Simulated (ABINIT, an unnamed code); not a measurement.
# RbCaH3 (Pm-3m): one start, several treatments of the self-energy, part 2 of 2

Aim: compare treatments of exchange, screening and correlation for the gap of RbCaH3 (Pm-3m).

ABINIT 10.8.3.22 (patched build); LDA and many-body steps on it, plane waves. Known limits of the many-body steps: not at the basis limit; no spin-orbit coupling; coarse k mesh.

So far. Step 5 (G0W0, von der Linden-Horsch plasmon pole): Against G0W0 in ABINIT (2×2×2 mesh, 73 bands, screening to 114.3 eV, Godby-Needs plasmon pole), the gap moves by +0.235 eV. Step 6 (G0W0, Engel-Farid plasmon pole): Against G0W0 in ABINIT (2×2×2 mesh, 73 bands, screening to 114.3 eV, Godby-Needs plasmon pole), the gap moves by +0.043 eV.

### 7. One-shot COHSEX

This step: one-shot COHSEX on LDA, plane waves, norm-conserving pseudopotentials.

Contents of run.abi:

```
acell 3*1.0 Angstrom
rprim 
  4.547000000000 0.000000000000 0.000000000000
  0.000000000000 4.547000000000 0.000000000000
  0.000000000000 0.000000000000 4.547000000000
ntypat 3
znucl 37 20 1
natom 5
typat 1 2 3 3 3
xred 
  0.000000000000 0.000000000000 0.000000000000
  0.500000000000 0.500000000000 0.500000000000
  0.000000000000 0.500000000000 0.500000000000
  0.500000000000 0.000000000000 0.500000000000
  0.500000000000 0.500000000000 0.000000000000
pp_dirpath "pseudos"
pseudos "Rb.upf, Ca.upf, H.upf"
ecut 31
ngkpt 2 2 2
nshiftk 1
shiftk 0 0 0
kptopt 1
chksymbreak 0
istwfk *1
occopt 1
irdwfk 1
optdriver 4
nband 73
gwcalctyp 7
ecutsigx 31
symsigma 1
nkptgw 2
kptgw 
  0.5000000000 0.5000000000 0.0000000000
  0.0000000000 0.0000000000 0.0000000000
bdgw 
  10 14
  10 14
ecuteps 4.2
irdscr 1
indata_prefix "in"
outdata_prefix "out"
tmpdata_prefix "tmp"
```

Command:

```console
$ abinit run.abi > log
```

Numbers of over 12 decimals in the logs are rounded to 6 here.

The log of the run:

```text
.Version 10.8.3.22 of ABINIT. v10.8.2 released Aug 2026.

 Symmetries : space group Pm -3 m (#221); Bravais cP (primitive cubic)
[... echo of the input left out ...]
== DATASET  1 ==================================================================
-   mpi_nproc: 1, omp_nthreads: -1 (-1 if OMP is not activated)

--- !DatasetInfo
iteration_state: {dtset: 1, }
dimensions: {natom: 5, nkpt: 4, mband: 73, nsppol: 1, nspinor: 1, nspden: 1, mpw: 5248, }
cutoff_energies: {ecut:  31.0, pawecutdg:  -1.0, }
[...]
Band     E0 <VxcDFT>   SigX SigC(E0)      Z dSigC/dE  Sig(E)    E-E0       E
[...]
13   5.719 -13.158  -5.920  -5.776   1.000   0.000 -11.696   1.462   7.181
       14   5.719 -13.158  -5.920  -5.776   1.000   0.000 -11.696   1.462   7.181

== END DATASET(S) ==============================================================
================================================================================

 -outvars: echo values of variables after computation  --------
           etotal      0.0000000000E+00
            nband          73
             nkpt           4
          spgroup         221
 [... the other variables as echoed above ...]

 Calculation completed.
```

This step gave:

* quasiparticle gap on the points computed: 6.407 eV
* starting gap on the mesh: 2.932 eV
* k of the valence top: 0.5, 0.5, 0
* k of the conduction bottom: 0.5, 0.5, 0
* least direct quasiparticle gap on the computed points: 6.407 eV

Against G0W0 in ABINIT (2×2×2 mesh, 73 bands, screening to 114.3 eV, Godby-Needs plasmon pole), the gap moves by +1.024 eV.

### 8. One-shot Hartree-Fock

This step: one-shot Hartree-Fock on LDA, plane waves, norm-conserving pseudopotentials.

run.abi, as its differences from that of step 7:

```diff
@@ -27,4 +27,4 @@
 optdriver 4
-nband 73
-gwcalctyp 7
+nband 15
+gwcalctyp 5
 ecutsigx 31
@@ -38,4 +38,4 @@
   10 14
-ecuteps 4.2
-irdscr 1
+ixc_sigma 40
+fftgw 31
 indata_prefix "in"
```

Command:

```console
$ abinit run.abi > log
```

The log of the run:

```text
.Version 10.8.3.22 of ABINIT. v10.8.2 released Aug 2026.

 Symmetries : space group Pm -3 m (#221); Bravais cP (primitive cubic)
[... echo of the input left out ...]
== DATASET  1 ==================================================================
-   mpi_nproc: 1, omp_nthreads: -1 (-1 if OMP is not activated)

--- !DatasetInfo
iteration_state: {dtset: 1, }
dimensions: {natom: 5, nkpt: 4, mband: 15, nsppol: 1, nspinor: 1, nspden: 1, mpw: 5248, }
cutoff_energies: {ecut:  31.0, pawecutdg:  -1.0, }
[...]
Band     E0 <VxcDFT>   SigX SigC(E0)      Z dSigC/dE  Sig(E)    E-E0       E
[...]
13   5.719 -13.158  -5.920   0.000   1.000   0.000  -5.920   7.238  12.957
       14   5.719 -13.158  -5.920   0.000   1.000   0.000  -5.920   7.238  12.957

== END DATASET(S) ==============================================================
================================================================================

 -outvars: echo values of variables after computation  --------
           etotal      0.0000000000E+00
            nband          15
             nkpt           4
          spgroup         221
 [... the other variables as echoed above ...]

 Calculation completed.
```

Numbers from this step:

```
quasiparticle gap on the points computed              : 11.23 eV
starting gap on the mesh                              : 2.932 eV
k of the valence top                                  : 0, 0, 0
k of the conduction bottom                            : 0.5, 0.5, 0
least direct quasiparticle gap on the computed points : 11.28 eV
```

Against G0W0 in ABINIT (2×2×2 mesh, 73 bands, screening to 114.3 eV, Godby-Needs plasmon pole), the gap moves by +5.845 eV.

### 9. Screening, 2×2×2 mesh, 73 bands, screening to 114.3 eV

This step: RPA screening on LDA, plane waves, norm-conserving pseudopotentials.

run.abi, as its differences from that of step 8:

```diff
@@ -26,16 +26,14 @@
 irdwfk 1
-optdriver 4
-nband 15
-gwcalctyp 5
-ecutsigx 31
-symsigma 1
-nkptgw 2
-kptgw 
-  0.5000000000 0.5000000000 0.0000000000
-  0.0000000000 0.0000000000 0.0000000000
-bdgw 
-  10 14
-  10 14
-ixc_sigma 40
-fftgw 31
+optdriver 3
+nband 73
+ecuteps 4.2
+inclvkb 2
+awtr 1
+symchi 1
+gwcalctyp 2
+nfreqre 16
+freqremax 40 eV
+nfreqim 8
+spmeth 1
+nomegasf 120
 indata_prefix "in"
```

Command:

```console
$ abinit run.abi > log
```

The log of the run:

```text
.Version 10.8.3.22 of ABINIT. v10.8.2 released Aug 2026.

 Symmetries : space group Pm -3 m (#221); Bravais cP (primitive cubic)
[... echo of the input left out ...]
== DATASET  1 ==================================================================
-   mpi_nproc: 1, omp_nthreads: -1 (-1 if OMP is not activated)

--- !DatasetInfo
iteration_state: {dtset: 1, }
dimensions: {natom: 5, nkpt: 4, mband: 73, nsppol: 1, nspinor: 1, nspden: 1, mpw: 5248, }
cutoff_energies: {ecut:  31.0, pawecutdg:  -1.0, }
electrons: {nelect:   2.20000000E+01, charge:   0.00000000E+00, occopt:   1.00000000E+00, tsmear:   1.00000000E-02, }

 SCREENING: Calculation of the susceptibility and dielectric matrices

 Based on a program developped by R.W. Godby, V. Olevano, G. Onida, and L. Reining.
 Incorporated in ABINIT by V. Olevano, G.-M. Rignanese, and M. Torrent.
.Using double precision arithmetic ; gwpc =  8

[... cell and pseudopotentials left out ...]
--------------------------------------------------------------------------------

 ==== K-mesh for the wavefunctions ====
 Number of points in the irreducible wedge :     4
[... list of points left out ...]
 Together with 48 symmetry operations and time-reversal symmetry
 yields     8 points in the full Brillouin Zone.

 ==== Q-mesh for the screening function ====
 Number of points in the irreducible wedge :     4
[... list of points left out ...]
 Together with 48 symmetry operations and time-reversal symmetry
 yields     8 points in the full Brillouin Zone.

 setmesh: FFT mesh size selected  =    30x   30x   30
          total number of points  =        27000

 vcoul_init : cutoff-mode = AUXILIARY_FUNCTION
 q-points for optical limit:   1
     1)      0.000010    0.000020    0.000030

- screening: taking advantage of time-reversal symmetry
- Maximum band index for partially occupied states nbvw = 11
- Remaining bands to be divided among processors   nbcw = 62
- Number of bands treated by each node ~62

 Number of electrons calculated from density =   22.0000; Expected =   22.0000
 average of density, n =  0.034678
 r_s =    1.9023
 omega_plasma =   17.9631 [eV]

 calculating chi0 at frequencies [eV] :
  1    0.000000E+00    0.000000E+00
  2    2.666667E+00    0.000000E+00
  3    5.333333E+00    0.000000E+00
[...]
23    0.000000E+00    4.574888E+01
 24    0.000000E+00    6.441492E+01

--------------------------------------------------------------------------------
  q-point number  1        q = ( 0.000000, 0.000000, 0.000000) [r.l.u.]
--------------------------------------------------------------------------------
[... chi0 elements left out ...]
  [... further frequencies ...]

 No. of calculated frequencies >  15, stop printing
 For q-point:  0.000010 0.000020 0.000030
  dielectric constant =   3.8149
  dielectric constant without local fields =   4.3032

  Average fulfillment of the sum rule on Im[epsilon] for q-point    1 :     64.83  [%]
[... wings left out ...]
  q-point number  2        q = ( 0.500000, 0.000000, 0.000000) [r.l.u.]
--------------------------------------------------------------------------------
[... chi0 elements left out ...]
  [... further frequencies ...]

 No. of calculated frequencies >  15, stop printing
  Average fulfillment of the sum rule on Im[epsilon] for q-point    2 :     72.84  [%]

 [... 2 further q-points ...]
```

Numbers from this step:

- ε∞ with local fields, on this mesh, along the program's q direction: 3.815
- the same without local fields: 4.303
- plasma frequency: 17.96 eV
- plane waves in the screening matrix: 251

### 10. G0W0, contour deformation

This step: G0W0 on LDA, plane waves, norm-conserving pseudopotentials.

run.abi, as its differences from that of step 9:

```diff
@@ -26,14 +26,16 @@
 irdwfk 1
-optdriver 3
+optdriver 4
 nband 73
+gwcalctyp 2
+ecutsigx 31
+symsigma 1
+nkptgw 2
+kptgw 
+  0.5000000000 0.5000000000 0.0000000000
+  0.0000000000 0.0000000000 0.0000000000
+bdgw 
+  10 14
+  10 14
 ecuteps 4.2
-inclvkb 2
-awtr 1
-symchi 1
-gwcalctyp 2
-nfreqre 16
-freqremax 40 eV
-nfreqim 8
-spmeth 1
-nomegasf 120
+irdscr 1
 indata_prefix "in"
```

Command:

```console
$ abinit run.abi > log
```

The log of the run:

```text
.Version 10.8.3.22 of ABINIT. v10.8.2 released Aug 2026.

 Symmetries : space group Pm -3 m (#221); Bravais cP (primitive cubic)
[... echo of the input left out ...]
== DATASET  1 ==================================================================
-   mpi_nproc: 1, omp_nthreads: -1 (-1 if OMP is not activated)

--- !DatasetInfo
iteration_state: {dtset: 1, }
dimensions: {natom: 5, nkpt: 4, mband: 73, nsppol: 1, nspinor: 1, nspden: 1, mpw: 5248, }
cutoff_energies: {ecut:  31.0, pawecutdg:  -1.0, }
[...]
Band     E0 <VxcDFT>   SigX SigC(E0)      Z dSigC/dE  Sig(E)    E-E0       E
[...]
14   5.719 -13.158  -5.920  -4.013   0.722  -0.386 -10.831   2.327   8.046
       14   0.000   0.000   0.000   0.000   0.000   0.000   0.000   0.000   0.000

== END DATASET(S) ==============================================================
================================================================================

 -outvars: echo values of variables after computation  --------
           etotal      0.0000000000E+00
            nband          73
             nkpt           4
          spgroup         221
 [... the other variables as echoed above ...]

 Calculation completed.
```

Numbers from this step:

```yaml
g0w0_gap_on_the_points_computed: 5.190 eV
starting_gap_on_the_mesh: 2.932 eV
k_of_the_valence_top: 0.5, 0.5, 0
k_of_the_conduction_bottom: 0.5, 0.5, 0
least_direct_g0w0_gap_on_the_computed_points: 5.190 eV
```

Against G0W0 in ABINIT (2×2×2 mesh, 73 bands, screening to 114.3 eV, Godby-Needs plasmon pole), the gap moves by −0.193 eV.

### 11. Side by side

```
                                     run   mesh  bands  screening cutoff (eV)  DFT gap (eV)  gap on the mesh (eV)  direct (eV)  ε∞ used
          G0W0, Godby-Needs plasmon pole  2×2×2     73                  114.3         2.932                 5.383        5.383     3.80
G0W0, von der Linden-Horsch plasmon pole  2×2×2     73                  114.3         2.932                 5.618        5.618     3.80
          G0W0, Engel-Farid plasmon pole  2×2×2     73                  114.3         2.932                 5.426        5.426     3.80
                         one-shot COHSEX  2×2×2     73                  114.3         2.932                 6.407        6.407     3.80
                   one-shot Hartree-Fock  2×2×2      -                      -         2.932                11.228       11.277        -
               G0W0, contour deformation  2×2×2     73                  114.3         2.932                 5.190        5.190     3.81
```

### 12. Outcome

| Item | Value |
| --- | --- |
| G0W0, Godby-Needs plasmon pole | 5.383 eV |
| G0W0, von der Linden-Horsch plasmon pole | 5.618 eV |
| G0W0, Engel-Farid plasmon pole | 5.426 eV |
| one-shot COHSEX | 6.407 eV |
| one-shot Hartree-Fock | 11.228 eV |
| G0W0, contour deformation | 5.190 eV |
| known limits | not at the basis limit; no spin-orbit coupling; coarse k mesh |

G0W0, von der Linden-Horsch plasmon pole: +0.235 eV against G0W0, Godby-Needs plasmon pole. G0W0, Engel-Farid plasmon pole: +0.043 eV against G0W0, Godby-Needs plasmon pole. One-shot COHSEX: +1.024 eV against G0W0, Godby-Needs plasmon pole. One-shot Hartree-Fock: +5.845 eV against G0W0, Godby-Needs plasmon pole. G0W0, contour deformation: −0.193 eV against G0W0, Godby-Needs plasmon pole. Bare exchange alone opens the gap to 11.23 eV; against G0W0, correlation takes back 5.84 eV. Static COHSEX lies above G0W0: it lacks the factor Z and overstates the Coulomb hole of the filled states. Bands and cutoff are finite, so the gap is not at the basis limit. The miss can reach some tenths of an eV and take either sign; the mesh is an error of its own. In the G0W0 runs levels were corrected at 2 k points alone, so a gap called «on the mesh» is the least over those, and an edge elsewhere would be missed. The 2×2×2 mesh is coarse for this cell, which bears on the long-range parts of exchange and screening. This is the ideal cubic cell; many perovskites, halides above all, are cubic only on average, and local tilts or off-centring can widen the gap. The many-body steps are scalar-relativistic: spin-orbit coupling is not in them.

[Paths, hosts, dates, memory and timing lines, banners, echoed tables and standing remarks are left out of the program output.]

[Logs are printed without paths, hosts, clocks, repeated set-up lines and the standing remarks that a program may print on its own settings, such as how far it seeks lower states.]

[Runs of the session that timed out or met a known fault of the program may be left out.]

[Hosts, paths, dates, database ids (printed as entryN), source tags and the programs' standing remarks are cut or masked in the printed files.]

[G0W0 gaps are taken among the corrected bands and points alone; a level outside them can change the order at an edge.]

[Where the unnamed code stands beside ABINIT at settings called matched, ABINIT's density can come from a denser mesh and the files from another edition; pairs whose starting gaps differed by over 0.03 eV were left out, so agreement reads better than it is.]
